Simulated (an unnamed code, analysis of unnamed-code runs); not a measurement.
**Core levels around Al_i in Al2O3 (R-3c)**

Aim: core-level binding energies of the atoms next to Al_i in Al2O3 (R-3c), against far atoms. Model: a cell of 80 host atoms with 1 Al put in, relaxed beforehand.

Program: the unnamed code. Level of theory: plane-wave PAW DFT, PBE; single point of a charged defect supercell with a full core hole on one atom; PAW set soft_1. Results are calculated unless marked as measured.

### Step 1. Set-up

The cell holds 81 atoms: 33 Al and 48 O. Cell: a = 10.361 Å, b = 10.361 Å, c = 10.361 Å, α = 55.3°, β = 55.3°, γ = 55.3°. It derives from Al2O3 (space group R-3c). Nearest the centre at fractional (0.495, 0.496, 0.009): Al81 at 0.08 Å, O47 at 1.83 Å, O10 at 1.83 Å, O59 at 1.88 Å, O28 at 1.88 Å, O75 at 1.94 Å, O36 at 1.94 Å, Al12 at 2.34 Å. The cell carries charge +2.

The cell's shortest repeat is 9.6 Å.

### Step 2. A core hole on one atom

The cell is charged (+2), so each hole is a run of its own, at one more unit of charge.

core.qp2_M1.O_a/input.yaml reads:

```yaml
crystal:
  lattice:
    - [4.80788353, 2.77583285, 8.7484142]
    - [-4.80788353, 2.77583285, 8.7484142]
    - [0.0, -5.5516657, 8.7484142]
  atoms:
    - { symbol: Al, position: [0.31815475156, 0.31816850929, 0.33248322657] }
    - { symbol: Al, position: [0.42379077967, 0.42777566036, 0.42862041127] }
    - { symbol: Al, position: [0.07264358962, 0.07355053831, 0.07449577399] }
    - { symbol: Al, position: [0.17422766674, 0.17449048125, 0.17764229786] }
    - { symbol: O, position: [0.22216192813, 0.02838337418, 0.3744951142] }
    - { symbol: O, position: [0.47354932277, 0.12806195831, 0.27543873395] }
    - { symbol: O, position: [0.0328717109, 0.37504439954, 0.22070219039] }
    - { symbol: O, position: [0.3756735048, 0.21400955229, 0.02501515764] }
    - { symbol: O, position: [0.12226112362, 0.27842356845, 0.47427959736] }
    - { symbol: O, position: [0.29601107548, 0.46440830948, 0.11585485561] }
    - { symbol: Al, position: [0.31573303905, 0.31671370249, 0.81599243103] }
    - { symbol: Al, position: [0.41039126403, 0.41136055177, 0.9106486812] }
    - { symbol: Al, position: [0.07258107272, 0.07355622829, 0.57283953999] }
    - { symbol: Al, position: [0.17581211379, 0.17678427826, 0.67607043263] }
    - { symbol: O, position: [0.22304615255, 0.02467600059, 0.87635963249] }
    - { symbol: O, position: [0.47203698635, 0.12441757478, 0.77314104633] }
    - { symbol: O, position: [0.02370558544, 0.37707188239, 0.72330558167] }
    - { symbol: O, position: [0.37610237916, 0.22401354484, 0.5239648606] }
    - { symbol: O, position: [0.12344412658, 0.27385261284, 0.97229919229] }
    - { symbol: O, position: [0.27288496968, 0.47300930664, 0.62369930323] }
    - { symbol: Al, position: [0.32184897581, 0.82597465209, 0.32596649494] }
    - { symbol: Al, position: [0.42498852424, 0.92756449508, 0.4269076091] }
    - { symbol: Al, position: [0.07087228496, 0.5764071843, 0.07268383059] }
    - { symbol: Al, position: [0.1670033231, 0.6820459438, 0.18229599058] }
    - { symbol: O, position: [0.22404996324, 0.52664883611, 0.37240333139] }
    - { symbol: O, position: [0.47447325613, 0.62453110649, 0.28645179649] }
    - { symbol: O, position: [0.0252096683, 0.87794247775, 0.22203353364] }
    - { symbol: O, position: [0.38363295018, 0.70419028235, 0.03605706677] }
    - { symbol: O, position: [0.1249954883, 0.77803873159, 0.47207722156] }
    - { symbol: O, position: [0.278785065, 0.96732953879, 0.12541564799] }
    - { symbol: Al, position: [0.31719772053, 0.83319587538, 0.81841416786] }
    - { symbol: Al, position: [0.42680314532, 0.92933353133, 0.92405134136] }
    - { symbol: Al, position: [0.0725772645, 0.5752102319, 0.57290199468] }
    - { symbol: Al, position: [0.17351945534, 0.67835741227, 0.67448286857] }
    - { symbol: O, position: [0.21304214318, 0.52572469479, 0.87592645661] }
    - { symbol: O, position: [0.46343506788, 0.61657174625, 0.79626471025] }
    - { symbol: O, position: [0.02741047647, 0.87521044774, 0.72241843577] }
    - { symbol: O, position: [0.37407229027, 0.72141614731, 0.53313001112] }
    - { symbol: O, position: [0.12708927688, 0.77615564517, 0.97380360556] }
    - { symbol: O, position: [0.27745278505, 0.9749893078, 0.62252040927] }
    - { symbol: Al, position: [0.82570906716, 0.32281648537, 0.32526421795] }
    - { symbol: Al, position: [0.9266520538, 0.42596224729, 0.42684635537] }
    - { symbol: Al, position: [0.57243068249, 0.07184033531, 0.07569238331] }
    - { symbol: Al, position: [0.68203523529, 0.1679792539, 0.18133073751] }
    - { symbol: O, position: [0.72177727857, 0.02618424935, 0.37722576039] }
    - { symbol: O, position: [0.97181791734, 0.1259658611, 0.27732768388] }
    - { symbol: O, position: [0.53580008869, 0.38460578044, 0.20347378172] }
    - { symbol: O, position: [0.87214267732, 0.22502276105, 0.02593957672] }
    - { symbol: O, position: [0.62515500095, 0.27975924159, 0.46661580244] }
    - { symbol: O, position: [0.7861926187, 0.47544662549, 0.12381967275] }
    - { symbol: Al, position: [0.8322247007, 0.31912939525, 0.81745319852] }
    - { symbol: Al, position: [0.92836229715, 0.42476403286, 0.92706235747] }
    - { symbol: Al, position: [0.57423837434, 0.07361509763, 0.57283668333] }
    - { symbol: Al, position: [0.67738277975, 0.17519972546, 0.67377644587] }
[... 6 lines left out ...]
    - { symbol: Al, position: [0.82341728526, 0.82439110525, 0.32367490056] }
    - { symbol: Al, position: [0.92664776446, 0.92761999501, 0.42690591964] }
    - { symbol: Al, position: [0.58884076913, 0.58981166065, 0.08909914286] }
    - { symbol: Al, position: [0.68349700224, 0.68446547021, 0.18375215732] }
[... 3 lines left out ...]
    - { symbol: O, position: [0.87579139105, 0.72732117491, 0.02744342145] }
    - { symbol: O, position: [0.62312070216, 0.77716001202, 0.47578863849] }
    - { symbol: O, position: [0.7761835557, 0.97650671226, 0.12337846383] }
    - { symbol: Al, position: [0.82500549981, 0.8266807732, 0.82210226224] }
    - { symbol: Al, position: [0.92659003285, 0.92762536531, 0.92524491539] }
    - { symbol: Al, position: [0.57543525428, 0.57340296738, 0.57112797805] }
    - { symbol: Al, position: [0.68107265483, 0.68300775265, 0.66726364999] }
    - { symbol: O, position: [0.70321518702, 0.53676930484, 0.88389245579] }
    - { symbol: O, position: [0.96635894302, 0.62612774276, 0.7790424213] }
    - { symbol: O, position: [0.52568021735, 0.87311641059, 0.72430728142] }
    - { symbol: O, position: [0.87696713426, 0.72275078158, 0.5254672194] }
    - { symbol: O, position: [0.6235608218, 0.78716474644, 0.97472982276] }
    - { symbol: O_a, position: [0.77706803921, 0.97279236685, 0.62525104018] }
    - { symbol: Al, position: [0.49961289928, 0.50058913676, -0.00012617165] }
total_charge: 3
basis:
  ecutwfc: 420
  xc_grid: 2
hamiltonian:
  xc: pbe
  pseudopotentials: { kind: paw, core_hole: { O_a: "1s" }, paw: { folder: soft_1 } }
kpoints:
  mp_grid: { grid: [1, 1, 1] }
magnetization:
  spin_polarized: true
  initial_magnetization: 1
  spin_locking: { lock_magnetization: hard }
scf:
  occupations: { method: fermi_dirac, width: 0.01 }
  max_iter: 80
output: {}
```

Command:

```sh
$ dft run input.yaml --threads 4 --pin off --max-ram 11304MiB --backend cpu --events-out ev --progress --plain --runs-dir out
```

Numbers of over 12 decimals in the logs are rounded to 6 here.

Output:

```text
[... repeated set-up lines and file paths are left out, and long positions are rounded to six places ...]
Engine: dft, aarch64-unknown-linux-gnu
Pseudopotentials: kind: paw
Pseudopotential: Al, paw, valence charge 3, recommended cutoff 420 eV (normal), soft_1/Al.paw
Pseudopotential: O, paw, valence charge 6, recommended cutoff 420 eV (normal), soft_1/O.paw
Pseudopotential: O_a, paw, valence charge 7, recommended cutoff 420 eV (normal), soft_1/O.paw, 1s core hole on 1 atom (core spin parallel to the valence's): core energy change +676.465605 eV an atom, in the total energy; [...]
Several datasets of one element share the cell: O, O_a
Functional definition: PBE
  parameter kappa = 0.804
  parameter beta = 0.066725
  exchange = pbe_x(kappa = kappa, mu = beta*pi^2/3)
  correlation = pbe_c(beta = beta)
Crystal: 81 atoms, lattice volume = 700.532 Å³
Basis set: ecut = 420 eV, 13721 PW (Γ), exchange–correlation on 144×144×144 points (8 copies of the dense FFT grid, shifted against one another)
Bands: 274, of which v1, the nominal top of the filled ones, is band 193 counted from 1 (192 counted from 0)
Symmetry: 1 space group operations
Space group: P1 (ITA 1), of the structure as read, at distance tolerance 8.9e-5 Å
Magnetic group: BNS 1.1 (UNI 1), of the structure as read, at distance tolerance 8.9e-5 Å
k-points: 1
Non-local potential: Al, projectors of the file, l = 0: 2, l = 1: 2, l = 2: 1
Non-local potential: O, projectors of the file, l = 0: 2, l = 1: 2, l = 2: 1
Non-local potential: O_a, projectors of the file, l = 0: 2, l = 1: 2, l = 2: 1
PAW form: soft (Blöchl's): semilocal exchange-correlation on the pseudo side does not see the compensation charge
PAW one-centre angular grid: Al, 110 points (default); XC on 64 Gauss nodes
PAW one-centre angular grid: O, 110 points (default); XC on 64 Gauss nodes
PAW one-centre angular grid: O_a, 110 points (default); XC on its mesh's 2293 points in the sphere
Initial density: superposition of atomic densities (chi_scale 0.1, normalization cell, long waves kept (reshape's long-wave potential 0.08 eV rms))
Starting moments: Σ|m| = 1 μB on 81 of 81 sites
Initial wavefunctions: pseudopotential atomic-orbital guess
Functional: x = pbe(κ = 0.804, μ = 0.219515), c = pbe(β = 0.066725)
SCF iter   1: F=—  HF=-44630.624189 eV  |F-HF|=—  |Δ(HF+E_count)|=         —  Δρ=7.25e-2 (↑7.19e-2 ↓7.25e-2)  dr2=1.38e2  dr2_m=5.77e-2  M=1.000 μB ∫|m|=1.135 μB  β_m=0.30  ethr=3.10e-3  ⟨swp⟩=6.0  Hψ=2334  notcnv=0  defer=94
preconditioner: auto → Resta (q_TF=auto, 2.469 Å⁻¹)  ε∞=3.3  [insulator: Δε(μ)=2.326 eV  Ē_g=18.312 eV  σ=0.010 eV  W_gap=1.00  n_scr=174 (ndim 8)  ℏωp=27.5 eV  f_vac=0.000  D(μ)=0.00/eV (n_scr^D=0)  ε∞_Penn≈3.3]
spin=Collinear: Resta preconditioning applied to the charge; magnetization (m = ρ↑ − ρ↓) channel mixes plain (no charge-response kernel on spin).
SCF iter   2: F=—  HF=-44599.921806 eV  |F-HF|=—  |Δ(HF+E_count)|=    3.07e1  Δρ=3.26e-2 (↑3.20e-2 ↓3.26e-2)  dr2=3.17e1  dr2_m=3.43e-2  M=1.000 μB ∫|m|=1.137 μB  β_m=0.42  ethr=3.10e-3  ⟨swp⟩=3.0  Hψ=1036  notcnv=0  defer=150
SCF iter   3: F=—  HF=-44591.899793 eV  |F-HF|=—  |Δ(HF+E_count)|=    8.02e0  Δρ=1.38e-2 (↑1.37e-2 ↓1.38e-2)  dr2=2.82e0  dr2_m=1.01e-2  M=1.000 μB ∫|m|=1.147 μB  β_m=0.70  ethr=3.10e-3  ⟨swp⟩=3.0  Hψ=971  notcnv=0  defer=153
SCF iter   4: F=—  HF=-44591.636368 eV  |F-HF|=—  |Δ(HF+E_count)|=   2.63e-1  Δρ=1.36e-3 (↑1.36e-3 ↓1.29e-3)  dr2=3.34e-2  dr2_m=1.28e-4  M=1.000 μB ∫|m|=1.166 μB  β_m=0.75  ethr=7.33e-4  ⟨swp⟩=4.0  Hψ=868  notcnv=0  defer=153
SCF iter   5: F=—  HF=-44591.652050 eV  |F-HF|=—  |Δ(HF+E_count)|=   1.57e-2  Δρ=5.71e-4 (↑5.71e-4 ↓5.71e-4)  dr2=6.17e-3  dr2_m=6.46e-6  M=1.000 μB ∫|m|=1.169 μB  β_m=0.72  ethr=8.67e-6  ⟨swp⟩=3.0  Hψ=1035  notcnv=0  defer=153
SCF iter   6: F=—  HF=-44591.652943 eV  |F-HF|=—  |Δ(HF+E_count)|=   8.92e-4  Δρ=2.14e-4 (↑2.14e-4 ↓2.13e-4)  dr2=9.30e-4  dr2_m=1.81e-6  M=1.000 μB ∫|m|=1.169 μB  β_m=0.78  ethr=1.60e-6  ⟨swp⟩=2.5  Hψ=791  notcnv=0  defer=153
SCF iter   7: F=—  HF=-44591.653537 eV  |F-HF|=—  |Δ(HF+E_count)|=   5.94e-4  Δρ=6.06e-5 (↑5.94e-5 ↓6.06e-5)  dr2=8.92e-5  dr2_m=1.45e-7  M=1.000 μB ∫|m|=1.169 μB  β_m=0.86  ethr=2.42e-7  ⟨swp⟩=2.0  Hψ=687  notcnv=0  defer=153
SCF iter   8: F=—  HF=-44591.654171 eV  |F-HF|=—  |Δ(HF+E_count)|=   6.35e-4  Δρ=3.85e-5 (↑3.85e-5 ↓3.68e-5)  dr2=2.73e-5  dr2_m=2.35e-8  M=1.000 μB ∫|m|=1.169 μB  β_m=0.72  ethr=2.32e-8  ⟨swp⟩=2.0  Hψ=780  notcnv=0  defer=153
SCF iter   9: F=—  HF=-44591.654168 eV  |F-HF|=—  |Δ(HF+E_count)|=   2.98e-6  Δρ=4.61e-6 (↑4.61e-6 ↓4.54e-6)  dr2=4.21e-7  dr2_m=2.58e-9  M=1.000 μB ∫|m|=1.169 μB  β_m=0.84  ethr=7.09e-9  ⟨swp⟩=2.0  Hψ=780  notcnv=0  defer=153
SCF iter  10: F=-44591.654169 eV  HF=-44591.654169 eV  |F-HF|=4.51e-8  |Δ(HF+E_count)|=   3.41e-7  Δρ=2.22e-6 (↑2.22e-6 ↓2.17e-6)  dr2=9.29e-8  dr2_m=1.28e-10  M=1.000 μB ∫|m|=1.169 μB  ethr=2.60e-11  ⟨swp⟩=3.0  Hψ=1230  notcnv=0
SCF 1 converged in 10 iterations: F = -44591.654169 eV  dr2 = 9.29e-8
  greatest PAW one-centre occupation: 0.915 electrons in one spin orbital (limit 2), on the O atom at site 79 (counted from 0), in its partial waves of l = 0
SCF converged after 10 iterations
Stability checked in part: among states of this total moment the steps that led to this state did not find it unstable. No probe was made; neither looks for a lower state of another moment (fixed_total_moment; see scf.lower_state_search)
Magnetization: 1.0000 μB (193.0000 up, 192.0000 down)
Absolute magnetization: 1.1722 μB (∫|ρ↑−ρ↓|, with the PAW one-centre terms)
Spin contamination: 0.0062 ħ² per cell (⟨S²⟩ above its minimum at these occupations)
Per-site moments (μB) at R_I (Å): [(0.00365009, 0.751039), (0.00481879, 0.760095), (0.00328476, 0.764719), [... 78 left out ...]
Free energy (F): -44591.654169 eV
Harris-Foulkes:  -44591.654169 eV  (|F-HF|=4.51e-8)
Internal energy: -44591.654169 eV  (E = F + TS)
E sigma→0 (E₀):  -44591.654169 eV
Fermi energy:    13.150871 (↑ 14.095284, ↓ 10.409761) eV
--- Per-component energies (eV) ---
  E_band       = 448.373466
  E_kinetic    = 9127.618468
  E_local      = -16090.249735  (includes V_loc(G=0)·N_el)
  E_nonlocal   = 2828.983268
  E_hartree    = 6137.123243
  E_xc         = -4751.221711
  E_vxc        = -5447.070179  (∫ρ·V_xc dr)
  E_paw        = -23278.562831  (= ΣΔE_a)
  E_vpaw       = -2245.186586  (= ΣTr[D̂ρ^β])
  E_aug_tail   = 0.038253  (compensation charges beyond the density's cutoff)
  E_ewald      = -19241.848728
  E_core_change = 676.465605  (= ΣΔE_core)
  E_smearing   = -0.000000  (= −TS)
  E_closure    = -0.000000  (closes the sum)
  E_deformation_potential = 55.454374  (in the stress; not in F)
  Σ components = -44591.654169   (vs F -44591.654169, Δ=0.00e0)
```

Run time: 12 s. Hardware: 4 threads of Arm Neoverse V1, shared host; peak memory 1.4 GiB; 45 s of CPU time.

### Step 3. The other atoms

The same input with the label on another atom. Differences of total energies between atoms of one element are shifts of the binding energy; the hole's own image term cancels, but its interaction with the images of the charged defect depends on where it sits, and is left in.

```tsv
atom	shell	distance (Å)	shift from the farthest atom (eV)	time
Al81	2p	0.08	+0.43	11 s
Al12	2p	2.34	+0.16	12 s
Al1	2p	2.79	+0.16	13 s
Al62	2p	6.04	+0.00	13 s
O47	1s	1.83	+0.65	13 s
O75	1s	1.94	+0.65	13 s
O80	1s	5.44	+0.00	12 s
```

### Step 4. Outcome

| Property | Result |
| --- | --- |
| shift of O 1s on O47, 1.8 Å from the centre | +0.65 eV |
| shift of O 1s on O75, 1.9 Å from the centre | +0.65 eV |
| shift of Al 2p on Al81, 0.1 Å from the centre | +0.43 eV |
| shift of Al 2p on Al12, 2.3 Å from the centre | +0.16 eV |

In words: The largest shift is +0.65 eV, on O47: a higher binding energy, as for an atom that has lost valence charge or screens less. Total-energy differences hold the final-state screening. The far atom is only some ångströms off, so it stands for the bulk roughly; holes see their images. Keep in mind: sampling at the zone centre alone can move energies of charged and open-shell states by tenths of an eV or more in cells of this size; PBE makes the gap too small and tends to spread out bound carriers.

[Logs are printed without paths, hosts, clocks, repeated set-up lines and the standing remarks that a program may print on its own settings, such as how far it seeks lower states.]

[Hosts, paths, dates, database ids (printed as entryN), source tags and the programs' standing remarks are cut or masked in the printed files.]

[For some hosts the program warned that the k-mesh of the response run may be too coarse for force constants and the static dielectric constant; such warnings are not shown here.]
